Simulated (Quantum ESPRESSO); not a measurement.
**Carriers in SrZrO3**

How do electrons and holes move in SrZrO3? Find the band edges, their curvature and the transport coefficients against doping.

Method: DFT PBEsol, scalar-relativistic, plane waves, GBRV ultrasoft pseudopotentials, in Quantum ESPRESSO 7.5.

This is a report of a sequence of runs, with most program output left out.

## Step 1: The structure

It takes space group P4/mbm (No. 127, tetragonal). The conventional cell has a = 5.783 Å, b = 5.783 Å, c = 4.185 Å, α = 90.00°, β = 90.00°, γ = 90.00°. Nearest to Sr lie 12 O at 2.63 to 3.25 Å. Nearest to Zr lie 6 O at 2.09 Å. O has 2 Zr at 2.09 Å and 4 Sr at 2.89 Å nearest. Nearest to O lie 2 Zr at 2.09 Å and 4 Sr at 2.63 to 3.25 Å. Farther neighbours and most contacts between anions are not listed.

## Step 2: A first look on a coarse mesh

A cheap first run: it tells metal from semiconductor and sets the mesh and the occupations of what follows.

File probe.in:

```
 &control
    calculation='scf',
    prefix='x',
    outdir='./tmp',
    pseudo_dir='./pseudo',
    tprnfor=.true.,
    tstress=.true.,
    verbosity='high',
 /
 &system
    ibrav=0,
    nat=10,
    ntyp=3,
    ecutwfc=45.0,
    ecutrho=270.0,
    occupations='smearing',
    smearing='gaussian',
    degauss=0.01,
 /
 &electrons
    conv_thr=1.0d-07,
    mixing_beta=0.7,
    electron_maxstep=100,
 /
ATOMIC_SPECIES
 Sr     87.6200  Sr.upf
 Zr     91.2240  Zr.upf
 O      15.9990  O.upf
CELL_PARAMETERS angstrom
     5.782965880    0.000000000    0.000000000
     0.000000000    5.782965880    0.000000000
     0.000000000    0.000000000    4.185185490
ATOMIC_POSITIONS crystal
 Sr     0.000000000   0.500000000   0.000000000
 Sr     0.500000000   0.000000000   0.000000000
 Zr     0.500000000   0.500000000   0.500000000
 Zr     0.000000000   0.000000000   0.500000000
 O      0.500000000   0.500000000   0.000000000
 O      0.000000000   0.000000000   0.000000000
 O      0.804274650   0.695725350   0.500000000
 O      0.195725350   0.304274650   0.500000000
 O      0.304274650   0.804274650   0.500000000
 O      0.695725350   0.195725350   0.500000000
K_POINTS automatic
 4 4 4 0 0 0
```

Launch:

```console
OMP_NUM_THREADS=1 mpirun -n 4 pw.x -nk 4 -in probe.in > probe.out
```

Run time: 35 s. Hardware: 4 MPI ranks of Arm Neoverse V1, shared host; peak memory 0.19 GiB.

A gap read on the k-mesh alone can miss the band edges.

Numbers from this step:

- free energy: -7256.4145 eV
- energy per atom: -725.6415 eV
- volume per atom: 14.00 Å³
- pressure: -2.518 GPa
- gap on the ground-state mesh: 3.235 eV

The cell starts stretched (-2.5 GPa), and the mesh shows a gap of 3.23 eV.

## Step 3: Relaxation

Band edges move by tens of meV for each per cent of volume, so cell and ions are relaxed before anything is read from the bands.

relax.in, as its differences from probe.in of step 2:

```diff
@@ -1,3 +1,3 @@
  &control
-    calculation='scf',
+    calculation='vc-relax',
     prefix='x',
@@ -7,3 +7,5 @@
     tstress=.true.,
-    verbosity='high',
+    forc_conv_thr=2.0d-05,
+    etot_conv_thr=1.0d-07,
+    nstep=40,
  /
@@ -15,10 +17,14 @@
     ecutrho=270.0,
-    occupations='smearing',
-    smearing='gaussian',
-    degauss=0.01,
+    occupations='fixed',
+    nbnd=42,
  /
  &electrons
-    conv_thr=1.0d-07,
+    conv_thr=1.0d-11,
     mixing_beta=0.7,
     electron_maxstep=100,
+ /
+ &ions
+ /
+ &cell
+    press_conv_thr=0.1,
  /
@@ -44,2 +50,2 @@
 K_POINTS automatic
- 4 4 4 0 0 0
+ 4 4 6 0 0 0
```

Launch:

```console
OMP_NUM_THREADS=1 mpirun -n 4 pw.x -nk 4 -in relax.in > relax.out
```

It took 6.9 min on 4 MPI ranks; peak memory 0.2 GiB.

Step by step:

| step | energy less that of the first step (eV) | largest force (eV/Å) | volume (Å³) |
| --- | --- | --- | --- |
| 1 | 0.0000 | 0.0548 | 139.96 |
| 2 | -0.0171 | 0.0868 | 138.17 |
| 3 | -0.0185 | 0.0891 | 137.73 |
| 4 | -0.0196 | 0.0825 | 137.51 |
| 5 | -0.0210 | 0.0688 | 137.34 |
| 6 | -0.0228 | 0.0450 | 137.22 |
| 7 | -0.0243 | 0.0045 | 137.20 |
| 8 | -0.0244 | 0.0016 | 137.29 |
| 9 | -0.0244 | 0.0010 | 137.36 |
| 10 | -0.0244 | 0.0003 | 137.36 |
| 11 | -0.0229 | 0.0002 | 137.36 |

```csv
"conventional cell, symmetrised",before,after,change
a (Å),5.783,5.740,-0.7 %
b (Å),5.783,5.740,-0.7 %
c (Å),4.185,4.169,-0.4 %
volume (Å³/atom),14.00,13.74,-1.9 %
```

The atoms that moved most (Å, as changes of fractional coordinates times the final cell):

```
atom      dx      dy     dz  length
  O7   0.025  -0.025  0.000   0.035
  O8  -0.025   0.025  0.000   0.035
 O10  -0.025  -0.025  0.000   0.035
  O9   0.025   0.025  0.000   0.035
```

This step gave:

| Property | Result |
| --- | --- |
| free energy | -7256.4436 eV |
| energy per atom | -725.6444 eV |
| volume per atom | 13.74 Å³ |
| pressure | 0.01267 GPa |
| gap on the ground-state mesh | 3.259 eV |

The relaxation ends with a largest force of 2.3e-4 eV/Å.

## Step 4: Ground state

The self-consistent density of the unstrained cell, on which its band runs build.

File scf.in:

```
 &control
    calculation='scf',
    prefix='x',
    outdir='./tmp',
    pseudo_dir='./pseudo',
    tprnfor=.true.,
    tstress=.true.,
 /
 &system
    ibrav=0,
    nat=10,
    ntyp=3,
    ecutwfc=45.0,
    ecutrho=270.0,
    occupations='fixed',
    nbnd=42,
 /
 &electrons
    conv_thr=1.0d-12,
    mixing_beta=0.7,
    electron_maxstep=100,
 /
ATOMIC_SPECIES
 Sr     87.6200  Sr.upf
 Zr     91.2240  Zr.upf
 O      15.9990  O.upf
CELL_PARAMETERS angstrom
     5.740226570    0.000000000    0.000000000
     0.000000000    5.740226570    0.000000000
     0.000000000    0.000000000    4.168854279
ATOMIC_POSITIONS crystal
 Sr     0.000000000   0.500000000   0.000000000
 Sr     0.500000000   0.000000000   0.000000000
 Zr     0.500000000   0.500000000   0.500000000
 Zr     0.000000000   0.000000000   0.500000000
 O      0.500000000   0.500000000   0.000000000
 O      0.000000000   0.000000000   0.000000000
 O      0.808613053   0.691386947   0.500000000
 O      0.191386947   0.308613053   0.500000000
 O      0.308613053   0.808613053   0.500000000
 O      0.691386947   0.191386947   0.500000000
K_POINTS automatic
 4 4 6 0 0 0
```

Launch:

```console
OMP_NUM_THREADS=1 mpirun -n 4 pw.x -nk 4 -in scf.in > scf.out
```

Run time: 60 s. Hardware: 4 MPI ranks; peak memory 0.19 GiB.

This step gave:

| Property | Result |
| --- | --- |
| pressure | 0.013 GPa |

At this level the gap is 3.26 eV on the k-mesh of the self-consistent run, which can miss the band edges.

## Step 5: Bands over the whole zone

A mesh of 8×8×10 points at fixed density shows where the extrema lie and feeds the interpolation.

nscf.in, as its differences from scf.in of step 4:

```diff
@@ -1,3 +1,4 @@
  &control
-    calculation='scf',
+  verbosity = 'high'
+    calculation='nscf',
     prefix='x',
@@ -5,6 +6,5 @@
     pseudo_dir='./pseudo',
-    tprnfor=.true.,
-    tstress=.true.,
  /
  &system
+  nbnd = 56
     ibrav=0,
@@ -15,5 +15,6 @@
     occupations='fixed',
-    nbnd=42,
  /
  &electrons
+  diago_full_acc = .true.
+  diago_thr_init = 1.0d-9
     conv_thr=1.0d-12,
@@ -42,2 +43,2 @@
 K_POINTS automatic
- 4 4 6 0 0 0
+ 8 8 10 0 0 0
```

Launch:

```console
OMP_NUM_THREADS=1 mpirun -n 4 pw.x -nk 4 -in nscf.in > nscf.out
```

Run time: 93 s. Hardware: 4 MPI ranks; peak memory 0.11 GiB.

This step gave:

```yaml
gap_on_the_band_mesh: 3.259 eV
```

## Step 6: Bands along a path

The levels are followed along a path through the zone.

A path through the symmetry points, for the eye.

bands.in, as its differences from nscf.in of step 5:

```diff
@@ -2,3 +2,3 @@
   verbosity = 'high'
-    calculation='nscf',
+    calculation='bands',
     prefix='x',
@@ -42,3 +42,12 @@
  O      0.691386947   0.191386947   0.500000000
-K_POINTS automatic
- 8 8 10 0 0 0
+K_POINTS crystal
+ 75
+   0.000000000  0.000000000  0.000000000 1
+   0.000000000  0.062500000  0.000000000 1
+   0.000000000  0.125000000  0.000000000 1
+   0.000000000  0.187500000  0.000000000 1
+   0.000000000  0.250000000  0.000000000 1
+   0.000000000  0.312500000  0.000000000 1
+   0.000000000  0.375000000  0.000000000 1
+   0.000000000  0.437500000  0.000000000 1
+      [... 67 more points cut here ...]
```

Launch:

```console
OMP_NUM_THREADS=1 mpirun -n 4 pw.x -nk 4 -in bands.in > bands.out
```

It took 74 s on 4 MPI ranks; peak memory 0.11 GiB; 4.9 min of CPU time.

The electronic bands at the labelled points (eV, zero at the Fermi or highest occupied level of the dense run; v1 is the highest filled band, c1 the lowest empty one):

| point | v4 | v3 | v2 | v1 | c1 | c2 | c3 | c4 |
| --- | --- | --- | --- | --- | --- | --- | --- | --- |
| Γ | -0.68 | -0.26 | -0.14 | -0.14 | 3.26 | 3.26 | 3.88 | 4.87 |
| halfway | -0.73 | -0.38 | -0.36 | -0.33 | 3.64 | 3.68 | 4.43 | 5.39 |
| X | -0.59 | -0.59 | -0.32 | -0.32 | 4.45 | 4.45 | 4.71 | 4.71 |
| halfway | -0.60 | -0.60 | -0.54 | -0.54 | 4.00 | 4.00 | 5.31 | 5.31 |
| M | -0.49 | -0.49 | -0.36 | -0.36 | 3.80 | 3.80 | 5.60 | 5.60 |
| halfway | -0.69 | -0.43 | -0.40 | -0.33 | 3.50 | 4.41 | 4.77 | 4.88 |
| Γ | -0.68 | -0.26 | -0.14 | -0.14 | 3.26 | 3.26 | 3.88 | 4.87 |
| halfway | -0.62 | -0.44 | -0.21 | -0.21 | 4.03 | 4.44 | 4.44 | 5.57 |
| Z | -0.28 | -0.25 | 0.00 | 0.00 | 4.19 | 5.82 | 5.82 | 5.84 |
| halfway | -0.51 | -0.20 | -0.20 | -0.09 | 4.65 | 5.84 | 5.85 | 6.06 |
| R | -0.41 | -0.41 | -0.36 | -0.36 | 5.43 | 5.43 | 6.09 | 6.09 |
| halfway | -0.72 | -0.72 | -0.25 | -0.25 | 5.47 | 5.47 | 5.96 | 5.96 |
| A | -0.65 | -0.65 | -0.21 | -0.21 | 5.48 | 5.48 | 5.88 | 5.88 |
| halfway | -0.55 | -0.47 | -0.42 | -0.09 | 4.97 | 5.84 | 5.85 | 6.04 |
| Z | -0.28 | -0.25 | 0.00 | 0.00 | 4.19 | 5.82 | 5.82 | 5.84 |
| jump to X | -0.59 | -0.59 | -0.32 | -0.32 | 4.45 | 4.45 | 4.71 | 4.71 |
| halfway | -0.71 | -0.71 | -0.29 | -0.29 | 5.04 | 5.04 | 5.33 | 5.33 |
| R | -0.41 | -0.41 | -0.36 | -0.36 | 5.43 | 5.43 | 6.09 | 6.09 |
| jump to M | -0.49 | -0.49 | -0.36 | -0.36 | 3.80 | 3.80 | 5.60 | 5.60 |
| halfway | -0.55 | -0.55 | -0.50 | -0.50 | 4.85 | 4.85 | 5.55 | 5.55 |
| A | -0.65 | -0.65 | -0.21 | -0.21 | 5.48 | 5.48 | 5.88 | 5.88 |

The path shows an indirect gap of 3.26 eV (valence top at Z, conduction bottom at Γ). The least direct gap is 3.40 eV.

## Step 7: Effective masses

Central differences along 13 directions give the curvature at each extremum. Two step lengths are used, which the caption names.

bands.in, as its differences from that of step 6:

```diff
@@ -43,11 +43,11 @@
 K_POINTS crystal
- 75
+ 159
    0.000000000  0.000000000  0.000000000 1
-   0.000000000  0.062500000  0.000000000 1
-   0.000000000  0.125000000  0.000000000 1
-   0.000000000  0.187500000  0.000000000 1
-   0.000000000  0.250000000  0.000000000 1
-   0.000000000  0.312500000  0.000000000 1
-   0.000000000  0.375000000  0.000000000 1
-   0.000000000  0.437500000  0.000000000 1
-      [... 67 more points cut here ...]
+   0.007308683  0.000000000  0.000000000 1
+   0.000000000  0.007308683  0.000000000 1
+   0.000000000  0.000000000  0.005307950 1
+   0.005168020  0.005168020  0.000000000 1
+   0.005168020 -0.005168020  0.000000000 1
+   0.005168020  0.000000000  0.003753288 1
+   0.005168020  0.000000000 -0.003753288 1
+      [... 151 more points cut here ...]
```

Wall time 2.4 min (4 MPI ranks); peak memory 0.11 GiB; 9.7 min of CPU time.

Numbers from this step:

* gap: 3.259 eV
* least direct gap at the extrema: 3.398 eV

Principal masses from central differences at 0.008 and 0.03 1/Å; none where several bands meet, where no mass tensor could be fitted or where the gap at the point is too small for a parabola; 0.04 and 0.08 1/Å away from Γ, extrapolated to zero step, since the plane-wave count jumps with k. Band extrema:

```
      band  point  k1  k2    k3  valleys in the zone  degeneracy  E - E_VBM (eV)  direct gap there (eV)  m1 (m_e)  m2 (m_e)  m3 (m_e)  DOS mass of one valley (m_e)  conductivity mass (m_e)  non-parabolicity (1/eV)
conduction      Γ   0   0     0                    1           2           3.259                  3.398         -         -         -                             -                        -                        -
   valence      Z   0   0  -0.5                    1           2               0                   4.19         -         -         -                             -                        -                        -
   valence      Γ   0   0     0                    1           2         -0.1397                  3.398         -         -         -                             -                        -                        -
```

Cartesian directions of the cell. Directional masses, by row:

```csv
band,point,branch from the edge,offset from the edge (eV),m along 100 (m_e),m along 010 (m_e),m along 001 (m_e),m along 110 (m_e),m along 101 (m_e),m along 011 (m_e),m along 111 (m_e)
conduction,Γ,1,0,0.708,0.708,0.356,2.11,0.473,0.473,0.799
conduction,Γ,2,0,0.599,0.599,0.356,0.384,0.447,0.447,0.374
valence,Z,1,0,3.18,3.18,0.771,5.34,1.24,1.24,1.79
valence,Z,2,0,1.22,1.22,0.771,1.06,0.944,0.944,0.94
valence,Γ,1,0,0.71,0.71,4.67,1.27,1.23,1.23,1.67
valence,Γ,2,0,0.355,0.355,4.67,0.29,0.652,0.652,0.425
```

The band alignment (eV, zero at the valence-band maximum):

```csv
,energy (eV)
conduction Γ,3.26
conduction Γ,3.26
valence Z,0.00
valence Z,0.00
valence Γ,-0.14
valence Γ,-0.14
```

The refined gap is 3.259 eV, within a few meV of the value on the ground-state mesh.

(Continued in part 2 of 2.)

[Launcher and loader lines and one remark on files are left out of these logs.]

[Logs are printed without paths, hosts, clocks, repeated set-up lines and the standing remarks that a program may print on its own settings, such as how far it seeks lower states.]

[Hosts, paths, dates, database ids (printed as entryN), source tags and the programs' standing remarks are cut or masked in the printed files.]
